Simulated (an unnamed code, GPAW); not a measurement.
# Polarisability and absorbance of two-dimensional TeMoS (model structure)

A sheet has no bulk dielectric constant, so the results for TeMoS (model structure) are given per area. The cell was made here by substitution or stacking, whether or not such a phase is known. The cell is first relaxed with the unnamed code.

Main program and level: GPAW 26.7.0; DFT, PBE, plane-wave PAW (GPAW data sets), scalar-relativistic, RPA, optical limit.

### Step 1. Starting point

The cell holds 3 atoms: 1 Te, 1 Mo and 1 S. Its edges and angles: a = 3.392 Å, b = 3.392 Å, c = 30.487 Å, α = 90.0°, β = 90.0°, γ = 120.0°. All Se replaced by Te in a single layer of MoSeS. Vacuum lies along c. The height across the vacuum is the one that the program set for its solve, not the one typed.

### Step 2. Relaxation

Spectra hang on bond lengths, so the cell is first brought to its minimum.

This step: DFT, PBE, plane-wave PAW, default files, scalar-relativistic, relaxation (unnamed code).

The input, input.yaml:

```yaml
crystal:
  lattice:
    - [3.3915367431, 0.0, 0.0]
    - [-1.6957683715, 2.9371569774, 0.0]
    - [0.0, 0.0, 19.20653151]
  atoms:
    - { symbol: Te, position: [0.6666666667, 0.3333333333, 0.41295691] }
    - { symbol: Mo, position: [0.0, 0.0, 0.50465581] }
    - { symbol: S, position: [0.6666666667, 0.3333333333, 0.58704309] }
  periodic: [true, true, false]
kpoints:
  mp_grid: { grid: [8, 8, 1] }
scf:
  occupations: { method: fermi_dirac, width: 0.05 }
hamiltonian:
  xc: pbe
output:
  forces: true
  stress: true
relax:
  f_tol: 0.02
  max_steps: 50
  cell: {}
```

The run is started by

```
$ dft run input.yaml --threads 1 --pin off --max-ram 4096MiB --backend cpu --events-out ev --progress --plain --runs-dir out
```

Numbers of over 12 decimals in the logs are rounded to 6 here.

What it wrote:

```text
Warning: crystal.periodic: the lattice vector that does not repeat stood 0.000° off the slab's normal, 19.207 Å along it as the deck builds it. The run solves the slab on a vector along the normal, 30.487 Å long, with every atom where it was (on the deck's vector they left 15.86 Å outside them, and the widest stretch free of ions among them is 1.76 Å). A fractional position that the run reports is one of the run's ce [...]
crystal.periodic: the lattice vector that does not repeat stood 0.000° off the slab's normal, 19.207 Å along it as the deck builds it. The run solves the slab on a vector along the normal, 30.487 Å long, with every atom where it was (on the deck's vector they left 15.86 Å outside them, and the widest stretch free of ions among them is 1.76 Å). A fractional position that the run reports is one of the run's cell, which [...]
Engine: dft, aarch64-unknown-linux-gnu
Pseudopotentials: kind: paw
Pseudopotential: Te, paw, valence charge 16, recommended cutoff 420 eV (normal), Te.paw
Pseudopotential: Mo, paw, valence charge 14, recommended cutoff 420 eV (normal), Mo.paw
Pseudopotential: S, paw, valence charge 6, recommended cutoff 420 eV (normal), S.paw
Functional definition: PBE
  parameter kappa = 0.804
  parameter beta = 0.066725
  exchange = pbe_x(kappa = kappa, mu = beta*pi^2/3)
  correlation = pbe_c(beta = beta)
Crystal: 3 atoms, lattice volume = 303.697 Å³
Basis set: ecut = 420 eV, 5957 PW (Γ), exchange–correlation on 48×48×432 points (8 copies of the dense FFT grid, shifted against one another)
Bands: 22, of which v1, the nominal top of the filled ones, is band 18 counted from 1 (17 counted from 0)
Symmetry: 6 space group operations
Space group: P3m1 (ITA 156), of the structure as read, at distance tolerance 6.7e-5 Å
k-points: 10 of 64 (time reversal used)
Non-local potential: Te, projectors of the file, l = 0: 2, l = 1: 2, l = 2: 2, l = 3: 2
Non-local potential: Mo, projectors of the file, l = 0: 3, l = 1: 2, l = 2: 2, l = 3: 1
Non-local potential: S, projectors of the file, l = 0: 2, l = 1: 2, l = 2: 2
PAW form: soft (Blöchl's): semilocal exchange-correlation on the pseudo side does not see the compensation charge
PAW one-centre angular grid: Te, 590 points (default); XC on 64 Gauss nodes
PAW one-centre angular grid: Mo, 590 points (default); XC on 64 Gauss nodes
PAW one-centre angular grid: S, 110 points (default); XC on 64 Gauss nodes
Initial density: superposition of atomic densities (neutral atoms: chi_scale 0, normalization atom), corrected by the library's trained network
Initial wavefunctions: pseudopotential atomic-orbital guess
Functional: x = pbe(κ = 0.804, μ = 0.219515), c = pbe(β = 0.066725)
SCF iter   1: F=—  HF=-12839.375991 eV  |F-HF|=—  |Δ(HF+E_count)|=         —  Δρ=2.64e-3  dr2=8.48e-2  ethr=1.77e-3  ⟨swp⟩=15.7  Hψ=1954  notcnv=0
preconditioner: auto → Resta (q_TF=auto, 1.912 Å⁻¹)  ε∞=2.6  [insulator: Δε(μ)=1.440 eV  Ē_g=7.220 eV  σ=0.050 eV  W_gap=1.00  n_scr=18 (ndim 8)  ℏωp=9.0 eV  f_vac=0.760  D(μ)=0.00/eV (n_scr^D=0)  ε∞_Penn≈2.6  vacuum switching on, ρ_ref=3.8e-3 e/Å³]
SCF iter   2: F=—  HF=-12839.390908 eV  |F-HF|=—  |Δ(HF+E_count)|=   1.49e-2  Δρ=2.54e-3  dr2=1.89e-1  ethr=2.35e-4  ⟨swp⟩=4.2  Hψ=482  notcnv=0
SCF iter   3: F=—  HF=-12839.375615 eV  |F-HF|=—  |Δ(HF+E_count)|=   1.53e-2  Δρ=1.38e-3  dr2=9.22e-3  ethr=2.35e-4  ⟨swp⟩=3.1  Hψ=317  notcnv=0
SCF iter   4: F=—  HF=-12839.377934 eV  |F-HF|=—  |Δ(HF+E_count)|=   2.32e-3  Δρ=3.59e-4  dr2=1.42e-3  ethr=2.56e-5  ⟨swp⟩=3.2  Hψ=386  notcnv=0
SCF iter   5: F=—  HF=-12839.377873 eV  |F-HF|=—  |Δ(HF+E_count)|=   6.11e-5  Δρ=1.97e-4  dr2=4.74e-4  ethr=3.93e-6  ⟨swp⟩=3.0  Hψ=342  notcnv=0
SCF iter   6: F=—  HF=-12839.377824 eV  |F-HF|=—  |Δ(HF+E_count)|=   4.90e-5  Δρ=1.03e-4  dr2=6.04e-5  ethr=1.32e-6  ⟨swp⟩=2.4  Hψ=294  notcnv=0
SCF iter   7: F=—  HF=-12839.377823 eV  |F-HF|=—  |Δ(HF+E_count)|=   1.06e-6  Δρ=9.71e-5  dr2=5.32e-5  ethr=1.68e-7  ⟨swp⟩=3.0  Hψ=469  notcnv=0
SCF iter   8: F=—  HF=-12839.377812 eV  |F-HF|=—  |Δ(HF+E_count)|=   1.08e-5  Δρ=4.13e-5  dr2=1.13e-5  ethr=1.48e-7  ⟨swp⟩=2.3  Hψ=410  notcnv=0
SCF iter   9: F=—  HF=-12839.377810 eV  |F-HF|=—  |Δ(HF+E_count)|=   1.96e-6  Δρ=7.11e-6  dr2=8.31e-7  ethr=3.13e-8  ⟨swp⟩=2.2  Hψ=383  notcnv=0
SCF iter  10: F=-12839.377810 eV  HF=-12839.377810 eV  |F-HF|=9.21e-9  |Δ(HF+E_count)|=   5.32e-8  Δρ=2.70e-6  dr2=1.48e-8  ethr=2.78e-10  ⟨swp⟩=6.2  Hψ=1292  notcnv=0
SCF 1 converged in 10 iterations: F = -12839.377810 eV  dr2 = 1.48e-8
  greatest PAW one-centre occupation: 0.998 electrons in one spin orbital (limit 2), on the Mo atom at site 1 (counted from 0), in its partial waves of l = 0
relax step   1: F+E_penalty+E_count = -12839.37781010 eV  Δ(F+E_penalty+E_count) = +0.000e0 eV  max|allowed force component| = 3.041e0 eV/Å  Δτ_max = 0.0000 Å  P = +0.095 N/m  Ω = 303.697 Å³  fix = [c, alpha, beta]  reactions: c +0.000 N/m  (10 SCF iters, dr2 threshold 1.00e-7 eV, accepted)
Crystal: 3 atoms, lattice volume = 301.882 Å³
Basis set: ecut = 420 eV, 5921 PW (Γ), exchange–correlation on 48×48×432 points (8 copies of the dense FFT grid, shifted against one another)
Initial density: handed on by an earlier stage of this run
Initial wavefunctions: those handed on with the density
iter 1 solved again at ethr=6.96e-4 eV; its pass at ethr=3.10e-3 eV (dr2=2.51e-1 eV) is discarded
SCF iter   1: F=—  HF=-12839.337452 eV  |F-HF|=—  |Δ(HF+E_count)|=         —  Δρ=7.38e-3  dr2=2.50e-1  ethr=6.96e-4  ⟨swp⟩=2.0  Hψ=1870  notcnv=0
preconditioner: auto → Resta (q_TF=auto, 1.914 Å⁻¹)  ε∞=2.6  [insulator: Δε(μ)=0.508 eV  Ē_g=7.080 eV  σ=0.050 eV  W_gap=0.98  n_scr=18 (ndim 8)  ℏωp=9.1 eV  f_vac=0.751  D(μ)=0.03/eV (n_scr^D=0)  ε∞_Penn≈2.6  vacuum switching on, ρ_ref=3.6e-3 e/Å³]
SCF iter   2: F=—  HF=-12839.332508 eV  |F-HF|=—  |Δ(HF+E_count)|=   4.94e-3  Δρ=4.60e-3  dr2=3.64e-1  ethr=6.95e-4  ⟨swp⟩=3.9  Hψ=433  notcnv=0
preconditioner: auto → LDOS  [insulator: Δε(μ)=0.248 eV  Ē_g=6.957 eV  σ=0.050 eV  W_gap=0.75  n_scr=18 (ndim 8)  ℏωp=9.1 eV  f_vac=0.751  D(μ)=0.35/eV (n_scr^D=4)  ε∞_Penn≈2.7  β→1.0]
SCF iter   3: F=—  HF=-12839.304184 eV  |F-HF|=—  |Δ(HF+E_count)|=   2.83e-2  Δρ=1.59e-3  dr2=9.25e-3  ethr=6.95e-4  ⟨swp⟩=2.8  Hψ=394  notcnv=0
SCF iter   4: F=—  HF=-12839.305041 eV  |F-HF|=—  |Δ(HF+E_count)|=   8.57e-4  Δρ=5.96e-4  dr2=1.32e-3  ethr=2.57e-5  ⟨swp⟩=3.1  Hψ=441  notcnv=0
SCF iter   5: F=—  HF=-12839.305047 eV  |F-HF|=—  |Δ(HF+E_count)|=   6.07e-6  Δρ=2.91e-4  dr2=7.93e-4  ethr=3.67e-6  ⟨swp⟩=3.7  Hψ=472  notcnv=0
[...]
iter 1 solved again at ethr=1.64e-4 eV; its pass at ethr=3.10e-3 eV (dr2=5.92e-2 eV) is discarded
SCF iter   1: F=—  HF=-12839.571932 eV  |F-HF|=—  |Δ(HF+E_count)|=         —  Δρ=4.12e-3  dr2=6.17e-2  ethr=1.64e-4  ⟨swp⟩=2.6  Hψ=1787  notcnv=0
preconditioner: auto → Resta (q_TF=auto, 1.912 Å⁻¹)  ε∞=2.6  [insulator: Δε(μ)=0.911 eV  Ē_g=7.183 eV  σ=0.050 eV  W_gap=1.00  n_scr=18 (ndim 8)  ℏωp=9.0 eV  f_vac=0.760  D(μ)=0.00/eV (n_scr^D=0)  ε∞_Penn≈2.6  vacuum switching on, ρ_ref=3.7e-3 e/Å³]
SCF iter   2: F=—  HF=-12839.569508 eV  |F-HF|=—  |Δ(HF+E_count)|=   2.42e-3  Δρ=2.83e-3  dr2=4.73e-2  ethr=1.64e-4  ⟨swp⟩=2.9  Hψ=396  notcnv=0
SCF iter   3: F=—  HF=-12839.564232 eV  |F-HF|=—  |Δ(HF+E_count)|=   5.28e-3  Δρ=1.56e-3  dr2=7.63e-3  ethr=1.31e-4  ⟨swp⟩=2.5  Hψ=340  notcnv=0
SCF iter   4: F=—  HF=-12839.564032 eV  |F-HF|=—  |Δ(HF+E_count)|=   2.00e-4  Δρ=5.63e-4  dr2=4.28e-3  ethr=2.12e-5  ⟨swp⟩=2.8  Hψ=422  notcnv=0
SCF iter   5: F=—  HF=-12839.563763 eV  |F-HF|=—  |Δ(HF+E_count)|=   2.69e-4  Δρ=2.43e-4  dr2=1.23e-4  ethr=1.19e-5  ⟨swp⟩=1.9  Hψ=270  notcnv=0
SCF iter   6: F=—  HF=-12839.563782 eV  |F-HF|=—  |Δ(HF+E_count)|=   1.92e-5  Δρ=7.13e-5  dr2=2.45e-5  ethr=3.43e-7  ⟨swp⟩=3.6  Hψ=498  notcnv=0
SCF iter   7: F=—  HF=-12839.563721 eV  |F-HF|=—  |Δ(HF+E_count)|=   6.11e-5  Δρ=1.79e-5  dr2=1.34e-6  ethr=6.80e-8  ⟨swp⟩=2.3  Hψ=345  notcnv=0
SCF iter   8: F=—  HF=-12839.563711 eV  |F-HF|=—  |Δ(HF+E_count)|=   1.01e-5  Δρ=4.07e-6  dr2=9.71e-8  ethr=3.72e-9  ⟨swp⟩=3.3  Hψ=457  notcnv=0
SCF iter   9: F=—  HF=-12839.563711 eV  |F-HF|=—  |Δ(HF+E_count)|=   5.73e-8  Δρ=1.36e-6  dr2=1.85e-8  ethr=2.70e-10  ⟨swp⟩=3.7  Hψ=514  notcnv=0
SCF iter  10: F=—  HF=-12839.563711 eV  |F-HF|=—  |Δ(HF+E_count)|=   3.56e-9  Δρ=5.26e-7  dr2=1.18e-9  ethr=5.14e-11  ⟨swp⟩=3.6  Hψ=491  notcnv=0
SCF iter  11: F=—  HF=-12839.563711 eV  |F-HF|=—  |Δ(HF+E_count)|=  9.93e-10  Δρ=9.73e-8  dr2=3.53e-11  ethr=3.27e-12  ⟨swp⟩=3.8  Hψ=503  notcnv=0
SCF iter  12: F=-12839.563711 eV  HF=-12839.563711 eV  |F-HF|=2.91e-11  |Δ(HF+E_count)|=  1.78e-10  Δρ=2.28e-8  dr2=4.10e-12  ethr=1.00e-12  ⟨swp⟩=9.4  Hψ=1354  notcnv=0
SCF 3 converged in 12 iterations: F = -12839.563711 eV  dr2 = 4.10e-12
relax step   3: F+E_penalty+E_count = -12839.56371135 eV  Δ(F+E_penalty+E_count) = -1.859e-1 eV  max|allowed force component| = 2.684e-1 eV/Å  Δτ_max = 0.0921 Å  P = -1.023 N/m  Ω = 303.423 Å³  energy of the carried Pulay correction = +9.365e-6 eV  fix = [c, alpha, beta]  reactions: c -0.000 N/m  (12 SCF iters, accepted)
[...]
relax step   4: F+E_penalty+E_count = -12839.56924016 eV  Δ(F+E_penalty+E_count) = -5.529e-3 eV  max|allowed force component| = 8.172e-2 eV/Å  Δτ_max = 0.0108 Å  P = -0.076 N/m  Ω = 299.053 Å³  energy of the carried Pulay correction = +1.595e-4 eV  fix = [c, alpha, beta]  reactions: c -0.000 N/m  (7 SCF iters, dr2 threshold 3.00e-7 eV, accepted)
[...]
relax step   5: F+E_penalty+E_count = -12839.56955826 eV  Δ(F+E_penalty+E_count) = -3.181e-4 eV  max|allowed force component| = 2.629e-2 eV/Å  Δτ_max = 0.0071 Å  P = +0.050 N/m  Ω = 299.321 Å³  energy of the carried Pulay correction = +1.502e-4 eV  fix = [c, alpha, beta]  reactions: c +0.000 N/m  (7 SCF iters, dr2 threshold 3.00e-7 eV, accepted)
[...]
relax step   6: F+E_penalty+E_count = -12839.56958874 eV  Δ(F+E_penalty+E_count) = -3.048e-5 eV  max|allowed force component| = 5.105e-4 eV/Å  Δτ_max = 0.0015 Å  P = -0.001 N/m  Ω = 299.358 Å³  energy of the carried Pulay correction = +1.489e-4 eV  fix = [c, alpha, beta]  reactions: c -0.000 N/m  (5 SCF iters, dr2 threshold 4.32e-8 eV, accepted)
Initial wavefunctions: pseudopotential atomic-orbital guess (no wavefunctions were taken with the density)
iter 1 solved again at ethr=1.24e-7 eV; its pass at ethr=3.10e-3 eV (dr2=4.47e-5 eV) is discarded
SCF iter   1: F=—  HF=-12839.569479 eV  |F-HF|=—  |Δ(HF+E_count)|=         —  Δρ=1.02e-5  dr2=7.64e-8  ethr=1.24e-7  ⟨swp⟩=6.9  Hψ=3002  notcnv=0
preconditioner: auto → Resta (q_TF=auto, 1.917 Å⁻¹)  ε∞=2.6  [insulator: Δε(μ)=1.111 eV  Ē_g=7.283 eV  σ=0.050 eV  W_gap=1.00  n_scr=18 (ndim 8)  ℏωp=9.1 eV  f_vac=0.758  D(μ)=0.00/eV (n_scr^D=0)  ε∞_Penn≈2.6  vacuum switching on, ρ_ref=3.8e-3 e/Å³]
SCF iter   2: F=—  HF=-12839.569428 eV  |F-HF|=—  |Δ(HF+E_count)|=   5.09e-5  Δρ=5.27e-6  dr2=7.22e-8  ethr=2.12e-10  ⟨swp⟩=4.6  Hψ=639  notcnv=0
SCF iter   3: F=—  HF=-12839.569428 eV  |F-HF|=—  |Δ(HF+E_count)|=   2.17e-8  Δρ=4.25e-6  dr2=1.82e-7  ethr=2.01e-10  ⟨swp⟩=2.5  Hψ=371  notcnv=0  recentre
SCF iter   4: F=—  HF=-12839.569428 eV  |F-HF|=—  |Δ(HF+E_count)|=   1.21e-8  Δρ=1.09e-6  dr2=5.60e-9  ethr=2.01e-10  ⟨swp⟩=2.5  Hψ=277  notcnv=0
SCF iter   5: F=—  HF=-12839.569428 eV  |F-HF|=—  |Δ(HF+E_count)|=  5.55e-10  Δρ=6.06e-7  dr2=9.97e-10  ethr=1.56e-11  ⟨swp⟩=3.4  Hψ=387  notcnv=0
SCF iter   6: F=—  HF=-12839.569428 eV  |F-HF|=—  |Δ(HF+E_count)|=  4.60e-10  Δρ=2.06e-7  dr2=8.41e-11  ethr=2.77e-12  ⟨swp⟩=3.2  Hψ=426  notcnv=0
SCF iter   7: F=-12839.569428 eV  HF=-12839.569428 eV  |F-HF|=8.73e-11  |Δ(HF+E_count)|=  2.67e-10  Δρ=4.06e-8  dr2=8.70e-12  ethr=1.00e-12  ⟨swp⟩=9.4  Hψ=1610  notcnv=0
SCF 7 converged in 7 iterations: F = -12839.569428 eV  dr2 = 8.70e-12
relax step   7: F+E_penalty+E_count = -12839.56942814 eV  Δ(F+E_penalty+E_count) = +1.606e-4 eV  max|allowed force component| = 4.833e-4 eV/Å  Δτ_max = 0.0000 Å  P = -0.001 N/m  Ω = 299.358 Å³  fix = [c, alpha, beta]  reactions: c -0.000 N/m  stress off target by 1.02e-3 N/m on what of the cell is left free  SCF on the basis re-selected at this cell (its energy is not comparable with the rows above)  (7 SCF iters)
basis re-selected at this cell: Δ(F+E_penalty+E_count) = +1.606e-4 eV, ΔP = +0.000 N/m vs the last step (what re-selecting the basis moved, of the pressure what is left beyond the Pulay correction that the steps carried, after the strain that the cell walked since its last selection, with what the two solves' SCF thresholds leave and, on support functions, any second-order correction that the steps lacked; it is no m [...]
SCF converged after 7 iterations
Free energy (F): -12839.569428 eV
Harris-Foulkes:  -12839.569428 eV  (|F-HF|=8.73e-11)
Internal energy: -12839.569426 eV  (E = F + TS)
E sigma→0 (E₀):  -12839.569427 eV
Entropy (-TS):   -0.000003 eV (-0.001 meV/atom)
Fermi energy:    -4.606775 eV
--- Per-component energies (eV) ---
  E_band       = -974.175017
  E_kinetic    = 728.677442
  E_local      = -74451.463003  (includes V_loc(G=0)·N_el)
  E_nonlocal   = -138.678177
  E_hartree    = 36918.577621
  E_xc         = -404.993139
  E_vxc        = -420.752720  (∫ρ·V_xc dr)
  E_paw        = -8464.140429  (= ΣΔE_a)
  E_vpaw       = -529.113058  (= ΣTr[D̂ρ^β])
  E_aug_tail   = -0.000135  (compensation charges beyond the density's cutoff)
  E_ewald      = 32972.450394
  E_smearing   = -0.000003  (= −TS)
  E_closure    = -0.000000  (closes the sum)
  Σ components = -12839.569428   (vs F -12839.569428, Δ=0.00e0)
--- Forces (eV/Å), atoms counted from 1 ---
  atom   1  Te    -0.00000000     0.00000000    -0.00004936
  atom   2  Mo     0.00000000    -0.00000000     0.00048353
  atom   3  S     -0.00000000     0.00000000    -0.00043347
  max |Σ_I F_I| component: 7.04e-7 eV/Å
--- 2D stress c σ (N/m, compression-positive) ---
       -0.001023      -0.000000       0.000000
       -0.000000      -0.001023      -0.000000
        0.000000      -0.000000      -0.000000
  P = ½ c Tr σ = -0.0010 N/m
--- Relaxed structure (6 steps of the walk, 5 accepted, 1 SCFs on fresh bases) ---
  F+E_penalty+E_count = -12839.56942814 eV   max|allowed force component| = 4.833e-4 eV/Å   (the final SCF, on the basis selected at the relaxed cell)
  cell:  # Å, volume = 299.3584 Å³
    - [3.367222, -2.8660477084884336e-11, 0]
    - [-1.683611, 2.916100, 0]
    - [0, 0, 30.487183]
  atoms:
    - { symbol: Te, position: [0.666667, 0.333333, 0.258248] }
    - { symbol: Mo, position: [6.167905692110667e-17, 3.700743415524894e-17, 0.320692] }
    - { symbol: S, position: [0.666667, 0.333333, 0.368973] }
```

Elapsed: 75 s, on 1 thread of Arm Neoverse N1, shared host; peak memory 0.46 GiB.

With the open boundary the program solves in a cell lengthened to 30.5 Å along the normal; volumes below are of that cell.

The steps of the relaxation:

```tsv
step	energy less that of the first step (eV)	largest force component (eV/Å)	volume (Å³)
1	0.0000	3.0413	303.70
2	0.0728	2.2546	301.88
3	-0.1859	0.2684	303.42
4	-0.1914	0.0817	299.05
5	-0.1917	0.0263	299.32
6	-0.1918	0.0005	299.36
7*	-0.1916	0.0005	299.36
```

Relaxation steps marked * repeat the geometry before them on a plane-wave basis chosen anew for their cell, so energy and pressure can jump there. Relaxation step 2 was tried and not accepted.

The run keeps the 6 symmetry operations that it works with, so distortions that break them were not tested.

```tsv
cell as run	before	after	change
a (Å)	3.392	3.367	-0.7 %
b (Å)	3.392	3.367	-0.7 %
```

The atoms that moved most (Å, along periodic axes as changes of fractional coordinates times the final cell, across vacuum about the mean position):

```tsv
atom	dx	dy	dz	length
Mo2	0.000	0.000	0.084	0.084
Te1	0.000	0.000	-0.058	0.058
S3	0.000	0.000	-0.026	0.026
```

The relaxed structure:

```xyz
3
Lattice="3.3672 0.0000 0.0000 -1.6836 2.9161 0.0000 0.0000 0.0000 30.4872" Properties=species:S:1:pos:R:3
Te    1.6836    0.9720    7.8733
Mo    0.0000    0.0000    9.7770
S     1.6836    0.9720   11.2490
```

The relaxation ends with a largest force component of 4.8e-4 eV/Å.

(Continued in part 2 of 2.)

[Machine, clock and banner lines and Python warnings are left out of the logs.]

[Logs are printed without paths, hosts, clocks, repeated set-up lines and the standing remarks that a program may print on its own settings, such as how far it seeks lower states.]

[Hosts, paths, dates, database ids (printed as entryN), source tags and the programs' standing remarks are cut or masked in the printed files.]
